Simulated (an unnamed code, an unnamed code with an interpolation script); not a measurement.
# G0W0 band structure of Si2N2O (Sinoite)

G0W0 gives levels on a mesh alone; what do the bands of Si2N2O (Sinoite) look like between the points?

Main program and level: unnamed code; LDA, Wannier functions and G0W0, plane waves, PAW.

### 1. The starting structure

The structure is orthorhombic, space group Cmc2_1 (No. 36). Conventional cell: a = 8.869 Å, b = 5.493 Å, c = 4.849 Å, α = 90.00°, β = 90.00°, γ = 90.00°. Nearest to Si lie 1 O at 1.62 Å and 3 N at 1.72 Å. Nearest to N lie 3 Si at 1.72 Å. Nearest to O lie 2 Si at 1.62 Å. Farther neighbours and most contacts between anions are not listed.

Geometry: measured cell, ions relaxed with LDA. The runs that relaxed it are not among those shown.

### 2. LDA bands

The cheap functional maps the bands first; the places of the edges decide which points the dearer methods must see.

This step: DFT, LDA, plane waves, PAW; PAW set soft_1.

Contents of input.yaml:

```yaml
crystal:
  lattice:
    - [4.4345, -2.7465, 0.0]
    - [4.4345, 2.7465, 0.0]
    - [0.0, 0.0, 4.849]
  atoms:
    - { symbol: Si, position: [0.3273852722, 0.0268627777, 0.7243902137] }
    - { symbol: Si, position: [0.6726147278, 0.9731372223, 0.2243902137] }
    - { symbol: Si, position: [0.9731372223, 0.6726147278, 0.7243902137] }
    - { symbol: Si, position: [0.0268627777, 0.3273852722, 0.2243902137] }
    - { symbol: "N", position: [0.3429996121, 0.0959584202, 0.3802253242] }
    - { symbol: "N", position: [0.6570003879, 0.9040415798, 0.8802253242] }
    - { symbol: "N", position: [0.9040415798, 0.6570003879, 0.3802253242] }
    - { symbol: "N", position: [0.0959584202, 0.3429996121, 0.8802253242] }
    - { symbol: O, position: [0.2077995374, 0.7922004626, 0.7747689242] }
    - { symbol: O, position: [0.7922004626, 0.2077995374, 0.2747689242] }
kpoints:
  mp_grid: { grid: [4, 4, 4] }
  band_path:
    path:
      - [[0.0, 0.0, 0.0], [0.5, 0.5, 0.0], [0.65410192, 0.34589808, 0.0]]
      - [[0.34589808, -0.34589808, 0.0], [0.0, 0.0, 0.0], [0.0, 0.0, -0.5], [0.34589808, -0.34589808, -0.5]]
      - [[0.65410192, 0.34589808, -0.5], [0.5, 0.5, -0.5], [0.5, 0.5, 0.0]]
      - [[0.0, 0.0, 0.0], [0.5, 0.0, 0.0], [0.5, 0.0, -0.5], [0.0, 0.0, -0.5], [0.5, 0.5, -0.5]]
    npoints: 10
hamiltonian:
  xc: lda
  pseudopotentials: { kind: paw, paw: { folder: soft_1 }, xc_functional: pbe }
scf:
  occupations: { method: fermi_dirac, width: 0.02 }
  n_extra_bands: 62
output:
  eigenvalues: true
  fatbands: true
  write_density: true
  write_potential: true
  elf: true
  volumetric_format: npy
```

Started as:

```sh
> dft run input.yaml --threads 3 --pin off --max-ram 92160MiB --backend cuda --events-out ev --progress --plain --runs-dir out --devices 1 --max-vram 13GiB
```

Numbers of over 12 decimals in the logs are rounded to 6 here.

Log:

```text
scf.n_extra_bands = 62 over 24 filled bands (N_el = 48.0): the run solves 86 bands
GPUs: using 1 of 1 available (devices: 1).
Engine: dft, x86_64-unknown-linux-gnu
Pseudopotentials: kind: paw
Pseudopotential: Si, paw, valence charge 4, recommended cutoff 420 eV (normal), soft_1/Si.paw
Pseudopotential: N, paw, valence charge 5, recommended cutoff 420 eV (normal), soft_1/N.paw
Pseudopotential: O, paw, valence charge 6, recommended cutoff 420 eV (normal), soft_1/O.paw
Functional definition: SPW92
  exchange = slater_x
  correlation = pw_c
device memory: the entry about to start is reckoned to put 4.4 GiB on a device that reports 43.3 GiB free (of which the cap on the GPU budget leaves the run 13.0 GiB)
GPU FFT provider: cuFFT
GPU libraries: cuBLAS 13.8.2, cuFFT 12.4.0, cuSOLVER 12.3.4
Crystal: 10 atoms, lattice volume = 118.115 Å³
Basis set: ecut = 420 eV, 2291 PW (Γ)
Bands: 86, of which v1, the nominal top of the filled ones, is band 24 counted from 1 (23 counted from 0)
Symmetry: 4 space group operations
Space group: Cmc21 (ITA 36), of the structure as read, at distance tolerance 4.9e-5 Å
k-points: 21 of 64 (time reversal used)
Non-local potential: Si, projectors of the file, l = 0: 2, l = 1: 2, l = 2: 1
Non-local potential: N, projectors of the file, l = 0: 2, l = 1: 2, l = 2: 1
Non-local potential: O, projectors of the file, l = 0: 2, l = 1: 2, l = 2: 1
PAW form: soft (Blöchl's): semilocal exchange-correlation on the pseudo side does not see the compensation charge
PAW frozen core: Si, regenerated for the run's functional, and the local potential with it (the file was generated under x = pbe(κ = 0.804, μ = 0.219515), c = pbe(β = 0.066725))
PAW frozen core: N, regenerated for the run's functional, and the local potential with it (the file was generated under x = pbe(κ = 0.804, μ = 0.219515), c = pbe(β = 0.066725))
PAW frozen core: O, regenerated for the run's functional, and the local potential with it (the file was generated under x = pbe(κ = 0.804, μ = 0.219515), c = pbe(β = 0.066725))
PAW one-centre angular grid: Si, 110 points (default); XC on 64 Gauss nodes
PAW one-centre angular grid: N, 110 points (default); XC on 64 Gauss nodes
PAW one-centre angular grid: O, 110 points (default); XC on 64 Gauss nodes
Initial density: superposition of atomic densities (chi_scale 0.1, normalization cell, long waves kept (reshape's long-wave potential 0.08 eV rms))
Initial wavefunctions: pseudopotential atomic-orbital guess
GPU buffer pool allocated for 46656 grid points (all kernels)
GPU transforms: local potential and band sums: pruned to the plane-wave sphere, on 36×36×36
Functional: x = slater, c = lda
SCF iter   1: F=—  HF=-5061.958548 eV  |F-HF|=—  |Δ(HF+E_count)|=         —  Δρ=1.44e-1  dr2=2.65e1  ethr=3.10e-3  ⟨swp⟩=5.3  Hψ=8569  notcnv=0  defer=765
preconditioner: auto → Resta (q_TF=auto, 2.348 Å⁻¹)  ε∞=1.7  [insulator: Δε(μ)=6.219 eV  Ē_g=27.632 eV  σ=0.020 eV  W_gap=1.00  n_scr=22 (ndim 8)  ℏωp=23.7 eV  f_vac=0.035  D(μ)=0.00/eV (n_scr^D=0)  ε∞_Penn≈1.7]
SCF iter   2: F=—  HF=-5053.699693 eV  |F-HF|=—  |Δ(HF+E_count)|=    8.26e0  Δρ=5.11e-2  dr2=1.38e0  ethr=3.10e-3  ⟨swp⟩=3.0  Hψ=2810  notcnv=0  defer=1164
SCF iter   3: F=—  HF=-5053.366199 eV  |F-HF|=—  |Δ(HF+E_count)|=   3.33e-1  Δρ=2.25e-2  dr2=3.31e-1  ethr=2.88e-3  ⟨swp⟩=1.9  Hψ=2155  notcnv=0  defer=1164
SCF iter   4: F=—  HF=-5053.310705 eV  |F-HF|=—  |Δ(HF+E_count)|=   5.55e-2  Δρ=1.21e-2  dr2=1.29e-1  ethr=6.90e-4  ⟨swp⟩=2.1  Hψ=1141  notcnv=0  defer=1164
SCF iter   5: F=—  HF=-5053.278110 eV  |F-HF|=—  |Δ(HF+E_count)|=   3.26e-2  Δρ=1.62e-3  dr2=2.68e-3  ethr=2.70e-4  ⟨swp⟩=2.0  Hψ=2209  notcnv=0  defer=1163
SCF iter   6: F=—  HF=-5053.278085 eV  |F-HF|=—  |Δ(HF+E_count)|=   2.47e-5  Δρ=2.95e-4  dr2=8.30e-5  ethr=5.59e-6  ⟨swp⟩=2.0  Hψ=1272  notcnv=0  defer=1163
SCF iter   7: F=—  HF=-5053.278205 eV  |F-HF|=—  |Δ(HF+E_count)|=   1.20e-4  Δρ=3.16e-5  dr2=1.80e-6  ethr=1.73e-7  ⟨swp⟩=2.5  Hψ=1057  notcnv=0  defer=1163
SCF iter   8: F=-5053.278206 eV  HF=-5053.278206 eV  |F-HF|=1.12e-8  |Δ(HF+E_count)|=   2.92e-7  Δρ=7.50e-6  dr2=3.71e-8  ethr=2.08e-10  ⟨swp⟩=12.2  Hψ=14438  notcnv=0
SCF 1 converged in 8 iterations: F = -5053.278206 eV  dr2 = 3.71e-8
[...]
device memory: the entry about to start is reckoned to put 3.7 GiB on a device that reports 49.0 GiB free (of which the cap on the GPU budget leaves the run 13.0 GiB)
NSCF: frozen V_eff on 114 k-points
SCF converged after 8 iterations
Free energy (F): -5053.278206 eV
Harris-Foulkes:  -5053.278206 eV  (|F-HF|=1.12e-8)
Internal energy: -5053.278206 eV  (E = F + TS)
E sigma→0 (E₀):  -5053.278206 eV
Fermi energy:    7.683846 eV
--- Per-component energies (eV) ---
  E_band       = -93.446836
  E_kinetic    = 1053.537156
  E_local      = -2208.826925  (includes V_loc(G=0)·N_el)
  E_nonlocal   = 344.090916
  E_hartree    = 794.553673
  E_xc         = -607.329885
  E_vxc        = -682.684055  (∫ρ·V_xc dr)
  E_paw        = -2724.661718  (= ΣΔE_a)
  E_vpaw       = -188.680784  (= ΣTr[D̂ρ^β])
  E_aug_tail   = 0.005321  (compensation charges beyond the density's cutoff)
  E_ewald      = -1705.498085
  E_core_change = 0.851342  (= ΣΔE_core)
  E_smearing   = -0.000000  (= −TS)
  E_closure    = -0.000000  (closes the sum)
  Σ components = -5053.278206   (vs F -5053.278206, Δ=0.00e0)
--- Band table (eV; the first three rows and the last of 21) ---
  k-point 0: bands = [... 20 lower, 3.4698, 4.1062, 4.3744, 5.2116, 10.1537, 11.5751, 11.6242, 12.3950, ... 58 higher]
  k-point 1: bands = [... 20 lower, 3.3815, 3.9820, 4.5920, 5.1563, 10.8349, 11.5645, 12.0077, 12.1024, ... 58 higher]
  k-point 2: bands = [... 20 lower, 3.7082, 3.7082, 4.9850, 4.9850, 10.9609, 10.9609, 11.5673, 11.5673, ... 58 higher]
  k-point 20: bands = [... 20 lower, 3.5841, 3.5841, 4.5599, 4.5599, 11.2031, 11.2031, 12.1146, 12.1146, ... 58 higher]
```

Run time: 18 s. Hardware: 1 × NVIDIA H100 80GB HBM3 (shared by 6 runs) with 3 threads of AMD EPYC 7R13 (Zen 3), shared host; peak memory 1 GiB; 14 s of CPU time.

The column dr2 measures how far the density is from self-consistency, as an energy; F and HF (Harris–Foulkes) agree once it is small.

This step gave:

```
filled bands         : 24
gap                  : 4.942 eV
valence top at       : Γ
conduction bottom at : Γ
least direct gap     : 4.942 eV
```

The gap is direct, at Γ.

Electronic bands along the path, in eV, zero at the top of the highest nominally filled band:

| point | band 21 | band 22 | band 23 | band 24 | band 25 | band 26 | band 27 | band 28 |
| --- | --- | --- | --- | --- | --- | --- | --- | --- |
| Γ | -1.74 | -1.11 | -0.84 | 0.00 | 4.94 | 6.36 | 6.41 | 7.18 |
| halfway | -1.94 | -1.03 | -0.62 | -0.15 | 5.84 | 5.84 | 6.90 | 7.23 |
| Y | -2.28 | -1.00 | -0.49 | -0.28 | 6.30 | 6.49 | 7.02 | 7.35 |
| halfway | -2.28 | -0.92 | -0.70 | -0.36 | 6.37 | 6.57 | 7.05 | 7.36 |
| F0 | -2.16 | -1.13 | -0.71 | -0.56 | 6.42 | 6.77 | 7.18 | 7.29 |
| jump to Δ0 | -2.16 | -1.13 | -0.71 | -0.56 | 6.42 | 6.77 | 7.18 | 7.29 |
| halfway | -1.91 | -1.23 | -0.98 | -0.21 | 5.85 | 6.43 | 6.95 | 7.44 |
| Γ | -1.74 | -1.11 | -0.84 | 0.00 | 4.94 | 6.36 | 6.41 | 7.18 |
| halfway | -1.83 | -1.23 | -0.62 | -0.06 | 5.62 | 6.35 | 6.80 | 6.89 |
| Z | -1.50 | -1.50 | -0.23 | -0.23 | 5.75 | 5.75 | 6.36 | 6.36 |
| halfway | -1.46 | -1.46 | -0.61 | -0.61 | 6.38 | 6.38 | 6.41 | 6.41 |
| B0 | -1.35 | -1.35 | -1.06 | -1.06 | 6.52 | 6.52 | 6.98 | 6.98 |
| jump to G0 | -1.35 | -1.35 | -1.06 | -1.06 | 6.52 | 6.52 | 6.98 | 6.98 |
| halfway | -1.56 | -1.56 | -0.78 | -0.78 | 6.14 | 6.14 | 6.90 | 6.90 |
| T | -1.63 | -1.63 | -0.65 | -0.65 | 5.99 | 5.99 | 6.90 | 6.90 |
| halfway | -2.09 | -1.13 | -0.56 | -0.51 | 6.57 | 6.59 | 6.76 | 7.02 |
| Y | -2.28 | -1.00 | -0.49 | -0.28 | 6.30 | 6.49 | 7.02 | 7.35 |
| jump to Γ | -1.74 | -1.11 | -0.84 | 0.00 | 4.94 | 6.36 | 6.41 | 7.18 |
| halfway | -1.87 | -1.09 | -0.89 | -0.18 | 5.68 | 6.30 | 6.83 | 7.38 |
| S | -1.89 | -1.34 | -0.73 | -0.44 | 6.69 | 6.76 | 6.91 | 6.98 |
| halfway | -1.95 | -1.25 | -0.78 | -0.53 | 6.30 | 6.37 | 6.71 | 7.28 |
| R | -1.51 | -1.51 | -0.72 | -0.72 | 6.75 | 6.75 | 6.86 | 6.86 |
| halfway | -1.53 | -1.53 | -0.45 | -0.45 | 6.12 | 6.12 | 6.47 | 6.47 |
| Z | -1.50 | -1.50 | -0.23 | -0.23 | 5.75 | 5.75 | 6.36 | 6.36 |
| halfway | -1.71 | -1.71 | -0.38 | -0.38 | 5.82 | 5.82 | 6.78 | 6.78 |
| T | -1.63 | -1.63 | -0.65 | -0.65 | 5.99 | 5.99 | 6.90 | 6.90 |

Valence density in the ac plane of the conventional cell at fractional y = 0.124, with atoms of Si and N within 0.2 Å of it. It is the smooth field of the valence electrons, not physical close to the nuclei.

Ten even steps from '_' (0.0 e/Å³) to '@' (3.5 e/Å³), each cell a mean:
```
__________________________________________________
__________________________________________________
________........____________________..::..________
______..==**++::________..________..==**++::______
______::##@@@@==..________________::##@@@@==..____
______::**@@%%--__________________..++@@%%--..____
______..--==--..____________________::====::______
..____....::..______________________........______
--::..______________________________________..::--
%%==::______________________________________..--**
##==..______________________________________..::++
::..__________________________________________..::
__________________________________________________
```
Columns run along a (8.9 Å), rows up along c (4.8 Å), edges of the conventional cell, whose origin can differ from the input's. Atoms in or near the plane, at fractional coordinates: Si at (0.18, 0.28), Si at (0.82, 0.28), N at (0.22, 0.62), N at (0.78, 0.62).

Electrostatic potential energy in the ac plane of the conventional cell at fractional y = 0.124, with atoms of Si and N within 0.2 Å of it. With pseudopotentials it is smooth inside the atoms' cores, unlike the true potential.

Ten even steps from '0' (-33 eV) to '9' (12 eV), each cell a mean:
```
9999999999999999999999999
9999998888999999888899999
9999877888999999888789999
9998412789999999884127999
9997100489999999971004999
9997200699999999982005999
9987545899999999997446899
9873126899999999987412589
5740312799999999985021266
1431521799999999984043152
2551014899999999986200363
7886557899999999998655788
9998888999999999999888899
```
Columns run along a (8.9 Å; values clipped at the 3rd and 97th percentile), rows up along c (4.8 Å), edges of the conventional cell, whose origin can differ from the input's. Atoms in or near the plane, at fractional coordinates: Si at (0.18, 0.28), Si at (0.82, 0.28), N at (0.22, 0.62), N at (0.78, 0.62).

(Continued in part 2 of 3.)

[Paths, hosts, dates, memory and timing lines, banners, echoed tables and standing remarks are left out of the program output.]

[Logs are printed without paths, hosts, clocks, repeated set-up lines and the standing remarks that a program may print on its own settings, such as how far it seeks lower states.]

[Runs of the session that timed out or met a known fault of the program may be left out.]

[Hosts, paths, dates, database ids (printed as entryN), source tags and the programs' standing remarks are cut or masked in the printed files.]
